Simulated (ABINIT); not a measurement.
# Mo (Im-3m): phonons and their coupling to the electrons, part 4 of 5

Aim: phonons of metallic Mo (Im-3m) and how strongly they couple to the electrons.

ABINIT 10.8.3; DFT PBEsol, scalar-relativistic, plane waves, PseudoDojo norm-conserving pseudopotentials.

So far. Step 7 (Interpolated phonon bands): All branches are real along the path. Step 8 (Density of states): At 300 K the heat capacity has reached 93 % of the Dulong-Petit value. The relaxed cell has a = 3.131 Å (conventional setting).

### Step 10. Coupling on the Fermi surface

The double-delta sum over the Fermi surface is done by tetrahedra, which need no width.

eph.abi reads:

```
# electron-phonon driver
optdriver 7
eph_task 1
getwfk_filepath "nscfo_WFK"
getddb_filepath "all_DDB"
getdvdb_filepath "all_DVDB"
ddb_ngqpt 4 4 4
eph_intmeth 2
eph_fsewin 0.15
symdynmat 0
dipdip 0
dipquad 0
quadquad 0
ph_ngqpt 12 12 12
ph_nqshift 1
ph_qshift 0.0 0.0 0.0
ph_intmeth 1
ph_smear 3.0 meV
ph_ndivsm 8
ph_nqpath 6
ph_qpath 
    0.0 0.0 0.0
    0.5 -0.5 0.5
    0.0 0.0 0.5
    0.0 0.0 0.0
    0.25 0.25 0.25
    0.5 -0.5 0.5
prtphdos 0

# basis, mesh and filling
ecut 36.0
ngkpt 24 24 24
nshiftk 1
shiftk 0.0 0.0 0.0
istwfk *1
occopt 7
tsmear 0.01
nband 13
nstep 100
diemac 1000000.0
prtebands 0
prtgsr 0

# cell and atoms
acell 3*1.0 Angstrom
rprim 
    -1.565281039 1.565281039 1.565281039
    1.565281039 -1.565281039 1.565281039
    1.565281039 1.565281039 -1.565281039
ntypat 1
znucl 42
natom 1
typat 1
xred 
    0.0 0.0 0.0
pp_dirpath "./pseudo"
pseudos "Mo.upf"
```

Command:

```sh
$ mrgdv merge all_DVDB dfpt_gammao_POT1 dfpt_qo_DS1_POT1 dfpt_qo_DS1_POT2 dfpt_qo_DS2_POT1 dfpt_qo_DS2_POT2 dfpt_qo_DS3_POT1 dfpt_qo_DS3_POT3 dfpt_qo_DS4_POT1 dfpt_qo_DS5_POT1 dfpt_qo_DS6_POT1 dfpt_qo_DS6_POT3 dfpt_qo_DS7_POT1
$ OMP_NUM_THREADS=1 mpirun -n 4 abinit eph.abi > eph.log
```

eph.abo, the main output file:

```text
[banners, grids, parts of the stress and lines that vanish by symmetry left out]
- input  file    -> eph.abi
- output file    -> eph.abo
- root for input  files -> ephi
- root for output files -> epho

 Symmetries : space group Im -3 m (#229); Bravais cI (body-center cubic)
================================================================================
 Values of the parameters that define the memory need of the present run
     intxc =       0    ionmov =       0      iscf =       7    lmnmax =       6
     lnmax =       6     mgfft =      30  mpssoang =       3    mqgrid =    3001
     natom =       1  nloc_mem =       1    nspden =       1   nspinor =       1
    nsppol =       1      nsym =      48    n1xccc =    2501    ntypat =       1
    occopt =       7   xclevel =       2
-    mband =          13        mffmem =           1         mkmem =         104
       mpw =        1088          nfft =       27000          nkpt =         413
================================================================================
================================================================================

--------------------------------------------------------------------------------
------------- Echo of variables that govern the present computation ------------
--------------------------------------------------------------------------------
-
- outvars: echo of selected default values
-   iomode0 =  0 , fftalg0 =312 , wfoptalg0 =  0
-
- outvars: echo of global parameters not present in the input file
-  max_nthreads =    1
-
 -outvars: echo values of preprocessed input variables --------
            acell      1.8897261259E+00  1.8897261259E+00  1.8897261259E+00 Bohr
              amu      9.59400000E+01
        ddb_ngqpt        4    4    4
           dipdip           0
          dipquad           0
             ecut      3.60000000E+01 Hartree
       eph_fsewin      1.50000000E-01 Hartree
-          fftalg         312
           istwfk        1    0    0    0    0    0    0    0    0    0
                         0    0    1    0    0    0    0    0    0    0
                         0    0    0    0    0    0    0    0    0    0
                         0    0    0    0    0    0    0    0    0    0
                         0    0    0    0    0    0    0    0    0    0
                       outvar_i_n : Printing only first  50 k-points.
              ixc     -116133
              kpt      0.00000000E+00  0.00000000E+00  0.00000000E+00
                       4.16666667E-02  0.00000000E+00  0.00000000E+00
                       8.33333333E-02  0.00000000E+00  0.00000000E+00
                       1.25000000E-01  0.00000000E+00  0.00000000E+00
                       [...]
                       outvar_i_n : Printing only first  50 k-points.
         kptrlatt       24    0    0      0   24    0      0    0   24
          kptrlen      1.22959775E+02
P           mkmem         104
            natom           1
            nband          13
            ngfft          30      30      30
             nkpt         413
            nstep         100
             nsym          48
           ntypat           1
              occ      2.000000  2.000000  2.000000  2.000000  2.000000  2.000000
                       2.000000  0.000000  0.000000  0.000000  0.000000  0.000000
                       0.000000
                       2.000000  2.000000  2.000000  2.000000  2.000000  2.000000
                       [...]
                       prtocc : prtvol=0, do not print more k-points.
           occopt           7
        optdriver           7
       ph_intmeth        1
        ph_ndivsm           8
         ph_ngqpt       12   12   12
        ph_nqpath           6
         ph_smear      1.10247967E-04 Hartree
        prtebands           0
           prtgsr           0
         prtphdos           0
         quadquad           0
            rprim     -1.5652810390E+00  1.5652810390E+00  1.5652810390E+00
                       1.5652810390E+00 -1.5652810390E+00  1.5652810390E+00
                       1.5652810390E+00  1.5652810390E+00 -1.5652810390E+00
          spgroup         229
        symdynmat        0
           symrel      1  0  0   0  1  0   0  0  1      -1  0  0   0 -1  0   0  0 -1
                      -1 -1 -1   0  0  1   0  1  0       1  1  1   0  0 -1   0 -1  0
                       0  1  0   1  0  0  -1 -1 -1       0 -1  0  -1  0  0   1  1  1
                       0  0  1  -1 -1 -1   1  0  0       0  0 -1   1  1  1  -1  0  0
                       [...]
            typat      1
              wtk        0.00007    0.00087    0.00087    0.00087    0.00087    0.00087
                         0.00087    0.00087    0.00087    0.00087    0.00087    0.00087
                         0.00043    0.00174    0.00347    0.00347    0.00347    0.00347
                         0.00347    0.00347    0.00347    0.00347    0.00347    0.00347
                       [...]
                       outvars : Printing only first  50 k-points.
            znucl       42.00000

================================================================================

 chkinp: Checking input parameters for consistency.

================================================================================
== DATASET  1 ==================================================================
-   mpi_nproc: 4, omp_nthreads: 1 (-1 if OMP is not activated)

--- !DatasetInfo
iteration_state: {dtset: 1, }
dimensions: {natom: 1, nkpt: 413, mband: 13, nsppol: 1, nspinor: 1, nspden: 1, mpw: 1088, }
cutoff_energies: {ecut:  36.0, pawecutdg:  -1.0, }
electrons: {nelect:   1.40000000E+01, charge:   0.00000000E+00, occopt:   7.00000000E+00, tsmear:   1.00000000E-02, }
meta: {optdriver: 7, eph_task: 1, }
...

 mkfilename: getwfk from: nscfo_WFK

 mkfilename: getddb from: all_DDB

 mkfilename: getdvdb from: all_DVDB

- Reading GS states from WFK file: nscfo_WFK
- Reading DDB from file: all_DDB
- Reading DVDB from file: all_DVDB

  ==== Info on the Cryst% object ====
 Real(R)+Recip(G) space primitive vectors, cartesian coordinates (Bohr,Bohr^-1):
 R(1)= -2.9579525  2.9579525  2.9579525  G(1)=  0.0000000  0.1690358  0.1690358
 R(2)=  2.9579525 -2.9579525  2.9579525  G(2)=  0.1690358  0.0000000  0.1690358
 R(3)=  2.9579525  2.9579525 -2.9579525  G(3)=  0.1690358  0.1690358  0.0000000
 Unit cell volume ucvol=  1.0352222E+02 bohr^3
 Angles (23,13,12)=  1.09471221E+02  1.09471221E+02  1.09471221E+02 degrees
 Time-reversal symmetry is present
 Reduced atomic positions [iatom, xred, symbol]:
    1)    0.0000000  0.0000000  0.0000000  Mo

 DDB file with 8 blocks has been read.
- Cannot find dielectric tensor and Born effective charges in DDB file: all_DDB
 Values initialized with zeros.
- Cannot find quadrupole tensor in DDB file: all_DDB
 Values initialized with zeros.
       Homogeneous q point set in the B.Z.
 Grid q points  :       64
  1)   0.00000000E+00  0.00000000E+00  0.00000000E+00
  2)   2.50000000E-01  0.00000000E+00  0.00000000E+00
  3)   5.00000000E-01  0.00000000E+00  0.00000000E+00
  4)  -2.50000000E-01  0.00000000E+00  0.00000000E+00
  5)   0.00000000E+00  2.50000000E-01  0.00000000E+00
  6)   2.50000000E-01  2.50000000E-01  0.00000000E+00
  7)   5.00000000E-01  2.50000000E-01  0.00000000E+00
  8)  -2.50000000E-01  2.50000000E-01  0.00000000E+00
  9)   0.00000000E+00  5.00000000E-01  0.00000000E+00
 10)   2.50000000E-01  5.00000000E-01  0.00000000E+00
 11)   5.00000000E-01  5.00000000E-01  0.00000000E+00
 12)  -2.50000000E-01  5.00000000E-01  0.00000000E+00
 13)   0.00000000E+00 -2.50000000E-01  0.00000000E+00
 14)   2.50000000E-01 -2.50000000E-01  0.00000000E+00
[...]
58)   2.50000000E-01  5.00000000E-01 -2.50000000E-01
 59)   5.00000000E-01  5.00000000E-01 -2.50000000E-01
 60)  -2.50000000E-01  5.00000000E-01 -2.50000000E-01
 61)   0.00000000E+00 -2.50000000E-01 -2.50000000E-01
 62)   2.50000000E-01 -2.50000000E-01 -2.50000000E-01
 63)   5.00000000E-01 -2.50000000E-01 -2.50000000E-01
 64)  -2.50000000E-01 -2.50000000E-01 -2.50000000E-01

 The interatomic forces have been obtained

--- Pseudopotential description ------------------------------------------------
- pspini: atom type   1  psp file is ./pseudo/Mo.upf

   2.23298431E+02                                ecore*ucvol(ha*bohr**3)
--------------------------------------------------------------------------------

 Linear tetrahedron method.
 Mesh step:  10.0 (meV) with npts: 9071
 From emin: -48.1 to emax:  42.6 (eV)
 Number of k-points in the IBZ: 413
 Fermi level:   1.75341513E+01 (eV)
 Total electron DOS at Fermi level in states/eV:   5.83986927E-01
 Total number of electrons at eF:   14.0

- Writing electron DOS to file: epho_EDOS

 ==== Fermi surface info ====
 FS integration done with tetrahedron method
 Total number of k-points in the full mesh: 13824
 For spin: 1
    Number of BZ k-points close to the Fermi surface: 13823 [100.0 %]
    Maximum number of bands crossing the Fermi level: 6
    min band: 5
    Max band: 10

 q-point =    0.000000E+00    0.000000E+00    0.000000E+00
 Mode number    Frequency (Ha)  Linewidth (Ha)  Lambda(q,n)
    1        0.000000E+00    0.000000E+00    0.000000E+00
    2        0.000000E+00    0.000000E+00    0.000000E+00
    3        0.000000E+00    0.000000E+00    0.000000E+00

 q-point =    2.500000E-01    0.000000E+00    0.000000E+00
 Mode number    Frequency (Ha)  Linewidth (Ha)  Lambda(q,n)
    1        5.354632E-04    7.892066E-07    5.513504E-02
    2        6.215094E-04    1.166257E-06    6.047769E-02
    3        9.201783E-04    7.108102E-06    1.681536E-01

 q-point =    5.000000E-01    0.000000E+00    0.000000E+00
 Mode number    Frequency (Ha)  Linewidth (Ha)  Lambda(q,n)
    1        7.202194E-04    8.719083E-06    3.366957E-01
    2        9.278479E-04    1.522323E-06    3.542008E-02
    3        1.251316E-03    2.611636E-05    3.340988E-01

 q-point =    2.500000E-01    2.500000E-01    0.000000E+00
 Mode number    Frequency (Ha)  Linewidth (Ha)  Lambda(q,n)
    1        8.740692E-04    4.560710E-06    1.195741E-01
    2        9.358901E-04    3.218315E-06    7.359956E-02
    3        1.113843E-03    3.649748E-06    5.892662E-02

 q-point =    2.500000E-01    2.500000E-01    2.500000E-01
 Mode number    Frequency (Ha)  Linewidth (Ha)  Lambda(q,n)
    1        9.943091E-04    1.305889E-05    2.645817E-01
    2        9.943091E-04    1.305810E-05    2.645657E-01
[...]
q-point =   -2.500000E-01    2.500000E-01    2.500000E-01
 Mode number    Frequency (Ha)  Linewidth (Ha)  Lambda(q,n)
[...]
3        1.124623E-03    1.023912E-05    1.621605E-01

 q-point =    5.000000E-01    5.000000E-01    2.500000E-01
 Mode number    Frequency (Ha)  Linewidth (Ha)  Lambda(q,n)
    1        8.343924E-04    1.207677E-05    3.474613E-01
    2        1.032174E-03    8.830710E-06    1.660299E-01
    3        1.115650E-03    8.470918E-06    1.363235E-01

 q-point =    5.000000E-01    5.000000E-01    5.000000E-01
 Mode number    Frequency (Ha)  Linewidth (Ha)  Lambda(q,n)
    1        9.090501E-04    7.698104E-06    1.865969E-01
    2        9.090501E-04    7.697840E-06    1.865905E-01
    3        9.090501E-04    6.985753E-06    1.693300E-01

 lambda=   0.4193

== END DATASET(S) ==============================================================
================================================================================

 -outvars: echo values of variables after computation
            acell      1.8897261259E+00  1.8897261259E+00  1.8897261259E+00 Bohr
           etotal      0.0000000000E+00
            fcart      0.0000000000E+00  0.0000000000E+00  0.0000000000E+00
           strten      0.0000000000E+00  0.0000000000E+00  0.0000000000E+00
================================================================================
```

The job ended after 98 s (4 MPI ranks of Intel Xeon Platinum 8488C (Sapphire Rapids), shared host).

Numbers from this step:

| Property | Result |
| --- | --- |
| electron-phonon coupling constant | 0.4193 |
| density of states at the Fermi level | 0.5840 states/eV/cell |
| logarithmic mean frequency weighted by the coupling | 284.4 K |

Couplings of single modes at the solved wavevectors; frequencies and widths converted from Hartree. Mode couplings:

| q (fractions) | mode | frequency (cm⁻¹) | lambda | linewidth (GHz) |
| --- | --- | --- | --- | --- |
| 0.25 0 0 | 1 | 117.5 | 0.0551 | 5.19 |
| 0.25 0 0 | 2 | 136.4 | 0.0605 | 7.67 |
| 0.25 0 0 | 3 | 202 | 0.1682 | 46.77 |
| 0.5 0 0 | 1 | 158.1 | 0.3367 | 57.37 |
| 0.5 0 0 | 2 | 203.6 | 0.0354 | 10.02 |
| 0.5 0 0 | 3 | 274.6 | 0.3341 | 171.8 |
| 0.25 0.25 0 | 1 | 191.8 | 0.1196 | 30.01 |
| 0.25 0.25 0 | 2 | 205.4 | 0.0736 | 21.18 |
| 0.25 0.25 0 | 3 | 244.5 | 0.0589 | 24.01 |
| 0.25 0.25 0.25 | 1 | 218.2 | 0.2646 | 85.92 |
| 0.25 0.25 0.25 | 2 | 218.2 | 0.2646 | 85.92 |
| 0.25 0.25 0.25 | 3 | 218.2 | 0.2629 | 85.39 |
| -0.25 0.25 0.25 | 1 | 151.2 | 0.1871 | 29.17 |
| -0.25 0.25 0.25 | 2 | 151.2 | 0.1871 | 29.17 |
| -0.25 0.25 0.25 | 3 | 246.8 | 0.1622 | 67.37 |
| 0.5 0.5 0.25 | 1 | 183.1 | 0.3475 | 79.46 |
| 0.5 0.5 0.25 | 2 | 226.5 | 0.166 | 58.1 |
| 0.5 0.5 0.25 | 3 | 244.9 | 0.1363 | 55.74 |
| 0.5 0.5 0.5 | 1 | 199.5 | 0.1866 | 50.65 |
| 0.5 0.5 0.5 | 2 | 199.5 | 0.1866 | 50.65 |
| 0.5 0.5 0.5 | 3 | 199.5 | 0.1693 | 45.96 |

ω_log is not in the output file: it is worked out here from the mode couplings with the weights of the stars. The run also writes an interpolated α²F; it is smeared by 3 meV, which distorts soft spectra, and is not used here.

λ sums to 0.42 on the q mesh, where the acoustic modes at Γ count as zero; the strongest single coupling, 0.35, is that of mode 1 at q = (0.5 0.5 0.25) (the Gaussian sums give totals of 0.47 and 0.56).

[end of part 4 of 5]

[Host names and launcher messages were left out of these logs when they were recorded.]

[Logs are printed without paths, hosts, clocks, repeated set-up lines and the standing remarks that a program may print on its own settings, such as how far it seeks lower states.]

[Hosts, paths, dates, database ids (printed as entryN), source tags and the programs' standing remarks are cut or masked in the printed files.]
